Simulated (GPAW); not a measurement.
# Energy-loss spectra of TiSe2 at finite momentum

What would EELS show for TiSe2 at finite q? The cell comes from an older database entry, whose edges can differ from later determinations, mostly by under a per cent.

Main program and level: GPAW 26.7.0; DFT, PBE, plane-wave PAW (GPAW data sets), scalar-relativistic, RPA, finite momentum transfer.

This is a report of a sequence of runs, with most program output left out.

## 1. Set-up

Symmetry: P-3m1, No. 164, trigonal system. The conventional cell has a = 3.536 Å, b = 3.536 Å, c = 6.004 Å, α = 90.00°, β = 90.00°, γ = 120.00°. Nearest to Se lie 3 Ti at 2.55 Å. Ti has 6 Se at 2.55 Å nearest. Farther neighbours and most contacts between anions are not listed.

## 2. Ground state

The self-consistent density comes first; it also tells whether there is a gap, which decides the occupations and the need for a Drude term.

This step: DFT, PBE, plane-wave PAW (GPAW data sets), scalar-relativistic, ground state (GPAW 26.7.0).

Input file gs.py:

```python
from ase import Atoms
from ase.dft.bandgap import bandgap
from gpaw import GPAW, PW, FermiDirac

atoms = Atoms(['Se', 'Se', 'Ti'],
              cell=[[3.536000000010, 0.000000000000, 0.000000000000],
                    [-1.768000000005, 3.062265827791, 0.000000000000],
                    [0.000000000000, 0.000000000000, 6.004000000000]],
              scaled_positions=[[0.666666666667, 0.333333333333, 0.744800000000],
                                [0.333333333333, 0.666666666667, 0.255200000000],
                                [0.000000000000, 0.000000000000, 0.000000000000]],
              pbc=[True, True, True])
atoms.calc = GPAW(mode=PW(500), xc='PBE', kpts={'size': (7, 7, 4), 'gamma': True},
                  occupations=FermiDirac(0.05), maxiter=150, txt='gs.txt')
print('energy (eV)', atoms.get_potential_energy())
print('Fermi level (eV)', atoms.calc.get_fermi_level())
print('valence electrons', atoms.calc.get_number_of_electrons())
print('gap (eV)', bandgap(atoms.calc, output=None)[0])
print('direct gap (eV)', bandgap(atoms.calc, direct=True, output=None)[0])
atoms.calc.write('gs.gpw')
```

Run with:

```
> OMP_NUM_THREADS=1 python gs.py
```

Wall time 11 s (1 thread of Arm Neoverse V2, shared host); peak memory 0.16 GiB.

This step gave:

* energy: -16.96 eV
* Fermi energy: 6.362 eV
* electrons: 24

There are states at the Fermi level within the smearing, so the occupations stay smeared.

## 3. Bands for the response

The response needs many more empty bands than the density does.

This step: DFT, PBE, plane-wave PAW (GPAW data sets), scalar-relativistic, bands at fixed density (GPAW 26.7.0).

Input file nscf.py:

```python
from ase.dft.bandgap import bandgap
from gpaw import GPAW, FermiDirac

calc = GPAW('gs.gpw').fixed_density(kpts={'size': (10, 10, 5), 'gamma': True}, nbands=50, convergence={'bands': 44},
                                    occupations=FermiDirac(0.05), txt='nscf.txt')
print('gap (eV)', bandgap(calc, output=None)[0])
print('direct gap (eV)', bandgap(calc, direct=True, output=None)[0])
print('top band over the Fermi level (eV)', min(calc.get_eigenvalues(kpt=k)[43] for k in range(len(calc.get_ibz_k_points()))) - calc.get_fermi_level())
calc.write('full.gpw', mode='all')
```

Run with:

```
> OMP_NUM_THREADS=1 python nscf.py
```

Wall time 72 s (1 thread); peak memory 0.25 GiB.

## 4. Loss at finite momentum

The inverse dielectric function at finite momentum is what electrons and inelastic X-rays measure.

This step: DFT, PBE, plane-wave PAW (GPAW data sets), scalar-relativistic, RPA, finite momentum transfer (GPAW 26.7.0).

Input file eels.py:

```python
import numpy as np
from gpaw.response.df import DielectricFunction

df = DielectricFunction('full.gpw', frequencies={'type': 'nonlinear', 'domega0': 0.03, 'omega2': 8},
                        ecut=60,
                        eta=0.2,
                        nbands=44,
                        txt='df.txt')
for i, q_c in enumerate([[0.1000000000, 0.0000000000, 0.0000000000], [0.2000000000, 0.0000000000, 0.0000000000], [0.5000000000, 0.0000000000, 0.0000000000]]):
    df.get_eels_spectrum(xc='RPA', q_c=np.array(q_c), filename=f'eels_{i}.csv')
```

Run with:

```
> OMP_NUM_THREADS=1 python eels.py
```

Run time: 57 s. Hardware: 1 thread; peak memory 0.34 GiB.

Numbers from this step:

- centre of weight of the strongest loss peak in the window: 20.57 eV

The momentum lies along (0.87, 0.50, 0.00); shown as far as the bands summed reach, 26 eV; sum at mesh points, not converged in k. Loss function −Im 1/ε(q,E) against energy loss; read off at these points:

| energy loss (eV) | q = 0.21 Å⁻¹ | q = 0.41 Å⁻¹ | q = 1.03 Å⁻¹ |
| --- | --- | --- | --- |
| 0.0 | 0 | 0 | 0 |
| 1.0 | 0.0243 | 0.0203 | 0.00752 |
| 2.0 | 0.0613 | 0.0416 | 0.0220 |
| 3.0 | 0.0976 | 0.0894 | 0.0545 |
| 4.0 | 0.101 | 0.102 | 0.0845 |
| 5.0 | 0.147 | 0.150 | 0.120 |
| 6.0 | 0.214 | 0.206 | 0.158 |
| 7.0 | 0.417 | 0.358 | 0.196 |
| 8.0 | 0.245 | 0.288 | 0.321 |
| 9.0 | 0.221 | 0.232 | 0.215 |
| 10.0 | 0.300 | 0.241 | 0.211 |
| 11.0 | 0.336 | 0.307 | 0.223 |
| 12.0 | 0.436 | 0.387 | 0.278 |
| 13.0 | 0.553 | 0.538 | 0.313 |
| 14.0 | 0.603 | 0.557 | 0.372 |
| 15.0 | 0.723 | 0.684 | 0.460 |
| 16.0 | 0.987 | 0.874 | 0.605 |
| 17.0 | 1.10 | 1.09 | 0.663 |
| 18.0 | 1.46 | 1.29 | 0.720 |
| 19.0 | 1.99 | 1.72 | 0.688 |
| 19.8 | 2.32 | 2.04 | 0.816 |
| 20.0 | 2.29 | 2.05 | 0.882 |
| 20.3 | 2.24 | 2.07 | 0.998 |
| 21.0 | 2.31 | 2.02 | 1.12 |
| 22.0 | 1.86 | 1.84 | 1.28 |
| 23.0 | 1.47 | 1.70 | 1.26 |
| 24.0 | 1.25 | 1.34 | 1.35 |
| 24.5 | 1.01 | 1.13 | 1.50 |
| 25.0 | 0.879 | 0.974 | 1.43 |
| 26.0 | 0.659 | 0.755 | 1.34 |

The loss function −Im 1/ε(q,E) (q = 0.21 Å⁻¹) has its highest peak at 19.8 eV.

## 5. Results

```
centre of weight of the strongest loss peak in the window (loss at finite momentum, q = 0.20 per Å) : 20.6 eV
```

At q = 0.21 Å⁻¹ the loss function has distinct maxima near 6.9 eV, 19.8 eV and 21.0 eV. Heights and fine structure depend on the k-mesh and the broadening typed. The window ends at 26 eV, and stronger loss can lie above it. 

[Machine, clock and banner lines and Python warnings are left out of the logs.]

[Logs are printed without paths, hosts, clocks, repeated set-up lines and the standing remarks that a program may print on its own settings, such as how far it seeks lower states.]

[Hosts, paths, dates, database ids (printed as entryN), source tags and the programs' standing remarks are cut or masked in the printed files.]
